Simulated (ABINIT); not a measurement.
**Beyond one shot: CaF2 (Fluorite)**

How far does self-consistency move the gap of CaF2 (Fluorite)?

Calculated with ABINIT 10.8.3; PBE and many-body steps on it, plane waves.

**1. The starting structure**

Symmetry: Fm-3m, No. 225, cubic system. Conventional cell: a = 5.462 Å, b = 5.462 Å, c = 5.462 Å, α = 90.00°, β = 90.00°, γ = 90.00°. Nearest to Ca lie 8 F at 2.37 Å. F has 4 Ca at 2.37 Å nearest. Farther neighbours and most contacts between anions are not listed.

The cell and positions come from the Crystallography Open Database and are kept as given unless a step says otherwise.

**2. Empty states on the mesh, 4×4×4 mesh, 126 bands**

This step: ABINIT 10.8.3; DFT, PBE, plane waves, norm-conserving pseudopotentials.

The sums over transitions need many empty states on a uniform mesh; this step solves for them.

The input, run.abi:

```
acell 3*1.0 Angstrom
rprim 
  -0.000000000000 2.731000000000 2.731000000000
  2.731000000000 0.000000000000 2.731000000000
  2.731000000000 2.731000000000 -0.000000000000
ntypat 2
znucl 20 9
natom 3
typat 1 2 2
xred 
  0.000000000000 0.000000000000 0.000000000000
  0.250000000000 0.250000000000 0.250000000000
  0.750000000000 0.750000000000 0.750000000000
pp_dirpath "pseudos"
pseudos "Ca.upf, F.upf"
ecut 36
ngkpt 4 4 4
nshiftk 1
shiftk 0 0 0
kptopt 1
chksymbreak 0
irdden 1
istwfk *1
nband 126
prtvol 0
optdriver 6
gwr_task "HDIAGO"
paral_kgb 0
occopt 1
indata_prefix "in"
outdata_prefix "out"
tmpdata_prefix "tmp"
```

Started as:

```
> OMP_NUM_THREADS=1 mpirun -n 8 abinit run.abi > log
```

Output:

```text
.Version 10.8.3 of ABINIT. v10.8.2 released Aug 2026.

 Symmetries : space group Fm -3 m (#225); Bravais cF (face-center cubic)
[... echo of the input left out ...]
== DATASET  1 ==================================================================
-   mpi_nproc: 8, omp_nthreads: 1 (-1 if OMP is not activated)

--- !DatasetInfo
iteration_state: {dtset: 1, }
dimensions: {natom: 3, nkpt: 8, mband: 126, nsppol: 1, nspinor: 1, nspden: 1, mpw: 2874, }
cutoff_energies: {ecut:  36.0, pawecutdg:  -1.0, }
[...]
Indirect band gap semiconductor
 Fundamental gap:     7.332 (eV)
   VBM:     1.210 (eV) at k: [ 5.0000E-01,  5.0000E-01,  0.0000E+00]
   CBM:     8.542 (eV) at k: [ 0.0000E+00,  0.0000E+00,  0.0000E+00]
 Direct gap:         7.585 (eV) at k: [ 0.0000E+00,  0.0000E+00,  0.0000E+00]

== END DATASET(S) ==============================================================
================================================================================

 -outvars: echo values of variables after computation  --------
           etotal      0.0000000000E+00
            nband         126
             nkpt           8
          spgroup         225
 [... the other variables as echoed above ...]

 Calculation completed.
```

Wall time 13 s (8 MPI ranks of Intel Xeon 6975P-C (Granite Rapids), shared host); peak memory 4 GiB; 1.7 min of CPU time.

This step gave:

```
gap                                                           : 7.332 eV
k of the valence top                                          : 0.5, 0.5, 0
k of the conduction bottom                                    : 0, 0, 0
least direct gap                                              : 7.585 eV
k points computed                                             : 8
lowest point of the top converged band, above the valence top : 99.7448 eV
```

On this mesh the gap is 7.332 eV.

The density comes from a self-consistent run that is not shown.

**3. Screening, 4×4×4 mesh, 118 bands, screening to 163.3 eV**

The RPA dielectric matrix is built and inverted for each q.

This step: RPA screening on PBE, plane waves, norm-conserving pseudopotentials.

run.abi: that of step 2 with these lines changed.

```diff
@@ -21,10 +21,11 @@
 chksymbreak 0
-irdden 1
 istwfk *1
-nband 126
-prtvol 0
-optdriver 6
-gwr_task "HDIAGO"
-paral_kgb 0
 occopt 1
+irdwfk 1
+optdriver 3
+nband 118
+ecuteps 6
+inclvkb 2
+awtr 1
+symchi 1
 indata_prefix "in"
```

Output:

```text
.Version 10.8.3 of ABINIT. v10.8.2 released Aug 2026.

 Symmetries : space group Fm -3 m (#225); Bravais cF (face-center cubic)
[... echo of the input left out ...]
== DATASET  1 ==================================================================
-   mpi_nproc: 8, omp_nthreads: 1 (-1 if OMP is not activated)

--- !DatasetInfo
iteration_state: {dtset: 1, }
dimensions: {natom: 3, nkpt: 8, mband: 118, nsppol: 1, nspinor: 1, nspden: 1, mpw: 2874, }
cutoff_energies: {ecut:  36.0, pawecutdg:  -1.0, }
electrons: {nelect:   2.40000000E+01, charge:   0.00000000E+00, occopt:   1.00000000E+00, tsmear:   1.00000000E-02, }

 SCREENING: Calculation of the susceptibility and dielectric matrices

 Based on a program developped by R.W. Godby, V. Olevano, G. Onida, and L. Reining.
 Incorporated in ABINIT by V. Olevano, G.-M. Rignanese, and M. Torrent.
.Using double precision arithmetic ; gwpc =  8

[... cell and pseudopotentials left out ...]
--------------------------------------------------------------------------------

 ==== K-mesh for the wavefunctions ====
 Number of points in the irreducible wedge :     8
[... list of points left out ...]
 Together with 48 symmetry operations and time-reversal symmetry
 yields    64 points in the full Brillouin Zone.

 ==== Q-mesh for the screening function ====
 Number of points in the irreducible wedge :     8
[... list of points left out ...]
 Together with 48 symmetry operations and time-reversal symmetry
 yields    64 points in the full Brillouin Zone.

 setmesh: FFT mesh size selected  =    27x   27x   27
          total number of points  =        19683

 vcoul_init : cutoff-mode = AUXILIARY_FUNCTION
 q-points for optical limit:   1
     1)      0.000010    0.000020    0.000030

- screening: taking advantage of time-reversal symmetry
- Maximum band index for partially occupied states nbvw = 12
- Remaining bands to be divided among processors   nbcw = 106
- Number of bands treated by each node ~13

 Number of electrons calculated from density =   24.0000; Expected =   24.0000
 average of density, n =  0.087301
 r_s =    1.3984
 omega_plasma =   28.5013 [eV]

 calculating chi0 at frequencies [eV] :
  1    0.000000E+00    0.000000E+00
  2    0.000000E+00    2.850135E+01

--------------------------------------------------------------------------------
  q-point number  1        q = ( 0.000000, 0.000000, 0.000000) [r.l.u.]
--------------------------------------------------------------------------------
[... chi0 elements left out ...]
 For q-point:  0.000010 0.000020 0.000030
  dielectric constant =   2.1804
  dielectric constant without local fields =   2.3621

  Average fulfillment of the sum rule on Im[epsilon] for q-point    1 :     66.19  [%]
[... wings left out ...]
  q-point number  2        q = ( 0.250000, 0.000000, 0.000000) [r.l.u.]
--------------------------------------------------------------------------------
[... chi0 elements left out ...]
  Average fulfillment of the sum rule on Im[epsilon] for q-point    2 :     75.32  [%]

 [... 6 further q-points ...]
```

Elapsed: 11 s, on 8 MPI ranks; peak memory 1.4 GiB.

Numbers from this step:

```yaml
eps_infinity_with_local_fields_on_this_mesh_along_the_program_s_q_direction: 2.180
the_same_without_local_fields: 2.362
plasma_frequency: 28.50 eV
plane_waves_in_the_screening_matrix: 181
```

Local fields lower ε∞ by 8 %. On a Γ-centred mesh this coarse the value itself is usually too large, while a short band sum pulls it down.

**4. G0W0**

The self-energy is evaluated for the states that the input lists, and the levels follow from it, in one-shot runs by the linearised quasiparticle equation.

This step: G0W0 on PBE, plane waves, norm-conserving pseudopotentials.

run.abi: that of step 3 with these lines changed.

```diff
@@ -24,8 +24,17 @@
 irdwfk 1
-optdriver 3
+optdriver 4
 nband 118
+gwcalctyp 0
+ecutsigx 36
+symsigma 1
+nkptgw 2
+kptgw 
+  0.5000000000 0.5000000000 0.0000000000
+  0.0000000000 0.0000000000 0.0000000000
+bdgw 
+  10 14
+  10 15
 ecuteps 6
-inclvkb 2
-awtr 1
-symchi 1
+irdscr 1
+ppmodel 1
 indata_prefix "in"
```

Output:

```text
.Version 10.8.3 of ABINIT. v10.8.2 released Aug 2026.

 Symmetries : space group Fm -3 m (#225); Bravais cF (face-center cubic)
[... echo of the input left out ...]
== DATASET  1 ==================================================================
-   mpi_nproc: 8, omp_nthreads: 1 (-1 if OMP is not activated)

--- !DatasetInfo
iteration_state: {dtset: 1, }
dimensions: {natom: 3, nkpt: 8, mband: 118, nsppol: 1, nspinor: 1, nspden: 1, mpw: 2874, }
cutoff_energies: {ecut:  36.0, pawecutdg:  -1.0, }
electrons: {nelect:   2.40000000E+01, charge:   0.00000000E+00, occopt:   1.00000000E+00, tsmear:   1.00000000E-02, }

 SIGMA: Calculation of the GW corrections

 Based on a program developped by R.W. Godby, V. Olevano, G. Onida, and L. Reining.
 Incorporated in ABINIT by V. Olevano, G.-M. Rignanese, and M. Torrent.
.Using double precision arithmetic ; gwpc =  8

[... cell and pseudopotentials left out ...]
--------------------------------------------------------------------------------

 ==== K-mesh for the wavefunctions ====
 Number of points in the irreducible wedge :     8
[... list of points left out ...]
 Together with 48 symmetry operations and time-reversal symmetry
 yields    64 points in the full Brillouin Zone.

 ==== Q-mesh for screening function ====
 Number of points in the irreducible wedge :     8
[... list of points left out ...]
 Together with 48 symmetry operations and time-reversal symmetry
 yields    64 points in the full Brillouin Zone.

 vcoul_init : cutoff-mode = AUXILIARY_FUNCTION
 q-points for optical limit:   1
     1)      0.000010    0.000020    0.000030
 setmesh: FFT mesh size selected  =    40x   40x   40
          total number of points  =        64000

 Number of electrons calculated from density =   24.0000; Expected =   24.0000
 average of density, n =  0.087301
 r_s =    1.3984
 omega_plasma =   28.5013 [eV]

 === KS Band Gaps ===
  >>>> For spin  1
   Minimum direct gap =   7.5850 [eV], located at k-point      :   0.0000  0.0000  0.0000
   Fundamental gap    =   7.3322 [eV], Top of valence bands at :   0.5000  0.5000  0.0000
                                       Bottom of conduction at :   0.0000  0.0000  0.0000
 SIGMA fundamental parameters:
 PLASMON POLE MODEL  1
 number of plane-waves for SigmaX                 2741
 number of plane-waves for SigmaC and W            181
 number of plane-waves for wavefunctions          2741
 number of bands                                   118
 number of independent spin polarizations            1
 number of spinorial components                      1
 number of k-points in IBZ                           8
 number of q-points in IBZ                           8
 number of symmetry operations                      48
 number of k-points in BZ                           64
 number of q-points in BZ                           64
 number of frequencies for dSigma/dE                 9
 frequency step for dSigma/dE [eV]                0.25
 number of omega for Sigma on real axis              0
 max omega for Sigma on real axis  [eV]           0.00
 zcut for avoiding poles [eV]                     0.10

 EPSILON^-1 parameters (SCR file):
 dimension of the eps^-1 matrix on file            181
 dimension of the eps^-1 matrix used               181
 number of plane-waves for wavefunctions          2741
 number of bands                                   118
 number of q-points in IBZ                           8
 number of frequencies                               2
 number of real frequencies                          1
 number of imag frequencies                          1

 matrix elements of self-energy operator (all in [eV])

 Perturbative Calculation

--- !SelfEnergy_ee
iteration_state: {dtset: 1, }
kpoint     : [   0.500,    0.500,    0.000, ]
spin       : 1
KS_gap     :    8.145
QP_gap     :   12.496
Delta_QP_KS:    4.351
data: !SigmaeeData |
     Band     E0 <VxcDFT>   SigX SigC(E0)      Z dSigC/dE  Sig(E)    E-E0       E
       10   0.851 -22.573 -30.056   4.964   0.816  -0.225 -24.629  -2.056  -1.205
       11   0.851 -22.573 -30.056   4.964   0.816  -0.225 -24.629  -2.056  -1.205
       12   1.210 -23.182 -30.691   5.053   0.816  -0.226 -25.186  -2.004  -0.794
       13   9.354 -13.312  -7.380  -3.257   0.878  -0.139 -10.964   2.347  11.702
       14  10.751 -15.901  -8.397  -3.850   0.873  -0.145 -12.710   3.192  13.942

--- !SelfEnergy_ee
iteration_state: {dtset: 1, }
kpoint     : [   0.000,    0.000,    0.000, ]
spin       : 1
KS_gap     :    7.585
QP_gap     :   10.590
Delta_QP_KS:    3.005
data: !SigmaeeData |
     Band     E0 <VxcDFT>   SigX SigC(E0)      Z dSigC/dE  Sig(E)    E-E0       E
       10   0.957 -22.744 -30.279   4.996   0.816  -0.225 -24.817  -2.073  -1.116
       11   0.957 -22.744 -30.279   4.996   0.816  -0.225 -24.817  -2.073  -1.116
       12   0.957 -22.744 -30.279   4.996   0.816  -0.225 -24.817  -2.073  -1.116
       13   8.542  -9.286  -5.096  -3.143   0.891  -0.122  -8.353   0.932   9.474
       14  10.399 -14.763  -7.258  -3.904   0.875  -0.142 -11.611   3.152  13.552
       15  10.399 -14.763  -7.258  -3.904   0.875  -0.142 -11.611   3.152  13.552

== END DATASET(S) ==============================================================
================================================================================

 -outvars: echo values of variables after computation  --------
           etotal      0.0000000000E+00
            nband         118
             nkpt           8
          spgroup         225
 [... the other variables as echoed above ...]

 Calculation completed.
```

Wall time 4.3 s (8 MPI ranks); peak memory 1.2 GiB; 32 s of CPU time.

This step gave:

| Property | Result |
| --- | --- |
| G0W0 gap on the points computed | 10.27 eV |
| starting gap on the mesh | 7.332 eV |
| k of the valence top | 0.5, 0.5, 0 |
| k of the conduction bottom | 0, 0, 0 |
| Z at the valence top | 0.816 |
| Z at the conduction bottom | 0.891 |
| least direct G0W0 gap on the computed points | 10.59 eV |

The gap on the mesh goes from 7.33 eV to 10.27 eV, a correction of +2.94 eV.

**5. evGW0, cycle 1**

This step: evGW0 on PBE, plane waves, norm-conserving pseudopotentials.

run.abi: that of step 4 with these lines changed.

```diff
@@ -26,12 +26,24 @@
 nband 118
-gwcalctyp 0
+gwcalctyp 10
 ecutsigx 36
 symsigma 1
-nkptgw 2
+nkptgw 8
 kptgw 
+  0.0000000000 0.0000000000 0.0000000000
+  0.2500000000 0.0000000000 0.0000000000
+  0.5000000000 0.0000000000 0.0000000000
+  0.2500000000 0.2500000000 0.0000000000
+  0.5000000000 0.2500000000 0.0000000000
+  -0.2500000000 0.2500000000 0.0000000000
   0.5000000000 0.5000000000 0.0000000000
-  0.0000000000 0.0000000000 0.0000000000
+  -0.2500000000 0.5000000000 0.2500000000
 bdgw 
-  10 14
-  10 15
+  7 18
+  7 18
+  7 18
+  7 18
+  7 18
+  7 18
+  7 18
+  7 18
 ecuteps 6
```

Output:

```text
.Version 10.8.3 of ABINIT. v10.8.2 released Aug 2026.

 Symmetries : space group Fm -3 m (#225); Bravais cF (face-center cubic)
[... echo of the input left out ...]
== DATASET  1 ==================================================================
-   mpi_nproc: 8, omp_nthreads: 1 (-1 if OMP is not activated)

--- !DatasetInfo
iteration_state: {dtset: 1, }
dimensions: {natom: 3, nkpt: 8, mband: 118, nsppol: 1, nspinor: 1, nspden: 1, mpw: 2874, }
cutoff_energies: {ecut:  36.0, pawecutdg:  -1.0, }
electrons: {nelect:   2.40000000E+01, charge:   0.00000000E+00, occopt:   1.00000000E+00, tsmear:   1.00000000E-02, }

 SIGMA: Calculation of the GW corrections

 Based on a program developped by R.W. Godby, V. Olevano, G. Onida, and L. Reining.
 Incorporated in ABINIT by V. Olevano, G.-M. Rignanese, and M. Torrent.
.Using double precision arithmetic ; gwpc =  8

[... cell and pseudopotentials left out ...]
--------------------------------------------------------------------------------

 ==== K-mesh for the wavefunctions ====
 Number of points in the irreducible wedge :     8
[... list of points left out ...]
 Together with 48 symmetry operations and time-reversal symmetry
 yields    64 points in the full Brillouin Zone.

 ==== Q-mesh for screening function ====
 Number of points in the irreducible wedge :     8
[... list of points left out ...]
 Together with 48 symmetry operations and time-reversal symmetry
 yields    64 points in the full Brillouin Zone.

 vcoul_init : cutoff-mode = AUXILIARY_FUNCTION
 q-points for optical limit:   1
     1)      0.000010    0.000020    0.000030
 setmesh: FFT mesh size selected  =    40x   40x   40
          total number of points  =        64000

 Number of electrons calculated from density =   24.0000; Expected =   24.0000
[...]
spin       : 1
KS_gap     :    8.145
QP_gap     :   12.496
Delta_QP_KS:    4.351
data: !SigmaeeData |
     Band     E_DFT   <VxcDFT>   E(N-1)  <Hhartree>   SigX  SigC[E(N-1)]    Z     dSigC/dE  Sig[E(N)]  DeltaE  E(N)_pert E(N)_diago
[...]
--- !SelfEnergy_ee
iteration_state: {dtset: 1, }
kpoint     : [  -0.250,    0.500,    0.250, ]
spin       : 1
KS_gap     :    8.555
QP_gap     :   13.023
Delta_QP_KS:    4.468
data: !SigmaeeData |
     Band     E_DFT   <VxcDFT>   E(N-1)  <Hhartree>   SigX  SigC[E(N-1)]    Z     dSigC/dE  Sig[E(N)]  DeltaE  E(N)_pert E(N)_diago
[...]
17    12.107   -17.755    12.107    29.863    -9.399    -4.007     0.864    -0.157   -13.996     3.759    15.866    16.457
       18    15.664   -12.297    15.664    27.961    -5.649    -3.851     0.874    -0.145    -9.853     2.443    18.107    18.461

 New Fermi energy :        1.532663E-01 Ha ,    4.170587E+00 eV

 === QP Band Gaps ===
  >>>> For spin  1
   Minimum direct gap =  11.1709 [eV], located at k-point      :   0.0000  0.0000  0.0000
   Fundamental gap    =  10.8349 [eV], Top of valence bands at :   0.5000  0.5000  0.0000
                                       Bottom of conduction at :   0.0000  0.0000  0.0000

 writing QP data on file : out_QPS

 Convergence of QP corrections
 >>>>> For spin  1 <<<<<
.  kptgw no:  1; Maximum DeltaE = (  -2.073   0.000) for band index: 12
.  kptgw no:  2; Maximum DeltaE = (  -2.127   0.000) for band index: 12
.  kptgw no:  3; Maximum DeltaE = (  -2.205   0.000) for band index: 12
[...]
.  kptgw no:  7; Maximum DeltaE = (  -2.056   0.000) for band index: 11
.  kptgw no:  8; Maximum DeltaE = (  -2.036  -0.000) for band index: 11

== END DATASET(S) ==============================================================
================================================================================

 -outvars: echo values of variables after computation  --------
           etotal      0.0000000000E+00
            nband         118
             nkpt           8
          spgroup         225
 [... the other variables as echoed above ...]

 Calculation completed.
```

Run time: 38 s. Hardware: 8 MPI ranks; peak memory 2 GiB.

This step gave:

```
quasiparticle gap on the mesh                         : 10.83 eV
gap of the density functional on the mesh             : 7.332 eV
k of the valence top                                  : 0.5, 0.5, 0
k of the conduction bottom                            : 0, 0, 0
Z at the valence top                                  : 0.816
Z at the conduction bottom                            : 0.891
least direct quasiparticle gap on the computed points : 11.17 eV
```

Against G0W0 in ABINIT (4×4×4 mesh, 118 bands, screening to 163.3 eV, Godby-Needs plasmon pole), the gap moves by +0.567 eV. This first cycle still uses the starting levels; it takes the full correction, at all points of the mesh, and its linearised value is 10.268 eV.

**6. evGW0, cycle 2**

The corrected levels of the last cycle go back in.

run.abi: that of step 5 with these lines changed.

```diff
@@ -51,2 +51,3 @@
 ppmodel 1
+irdqps 1
 indata_prefix "in"
```

Output:

```text
.Version 10.8.3 of ABINIT. v10.8.2 released Aug 2026.

 Symmetries : space group Fm -3 m (#225); Bravais cF (face-center cubic)
[... echo of the input left out ...]
== DATASET  1 ==================================================================
-   mpi_nproc: 8, omp_nthreads: 1 (-1 if OMP is not activated)

--- !DatasetInfo
iteration_state: {dtset: 1, }
dimensions: {natom: 3, nkpt: 8, mband: 118, nsppol: 1, nspinor: 1, nspden: 1, mpw: 2874, }
cutoff_energies: {ecut:  36.0, pawecutdg:  -1.0, }
[...]
.  kptgw no:  3; Maximum DeltaE = (   0.077  -0.000) for band index: 11
[...]
.  kptgw no:  7; Maximum DeltaE = (   0.055   0.000) for band index: 11
.  kptgw no:  8; Maximum DeltaE = (   0.052  -0.000) for band index: 11

== END DATASET(S) ==============================================================
================================================================================

 -outvars: echo values of variables after computation  --------
           etotal      0.0000000000E+00
            nband         118
             nkpt           8
          spgroup         225
 [... the other variables as echoed above ...]

 Calculation completed.
```

Run time: 39 s. Hardware: 8 MPI ranks; peak memory 2 GiB; 5.1 min of CPU time.

Numbers from this step:

```
quasiparticle gap on the mesh                         : 10.79 eV
gap of the density functional on the mesh             : 7.332 eV
k of the valence top                                  : 0.5, 0.5, 0
k of the conduction bottom                            : 0, 0, 0
least direct quasiparticle gap on the computed points : 11.11 eV
```

Against the cycle before, the gap moves by −0.048 eV.

[end of part 1 of 3]

[Paths, hosts, dates, memory and timing lines, banners, echoed tables and standing remarks are left out of the program output.]

[Logs are printed without paths, hosts, clocks, repeated set-up lines and the standing remarks that a program may print on its own settings, such as how far it seeks lower states.]

[Runs of the session that timed out or met a known fault of the program may be left out.]

[Hosts, paths, dates, database ids (printed as entryN), source tags and the programs' standing remarks are cut or masked in the printed files.]

[G0W0 gaps are taken among the corrected bands and points alone; a level outside them can change the order at an edge.]

[Where the unnamed code stands beside ABINIT at settings called matched, ABINIT's density can come from a denser mesh and the files from another edition; pairs whose starting gaps differed by over 0.03 eV were left out, so agreement reads better than it is.]
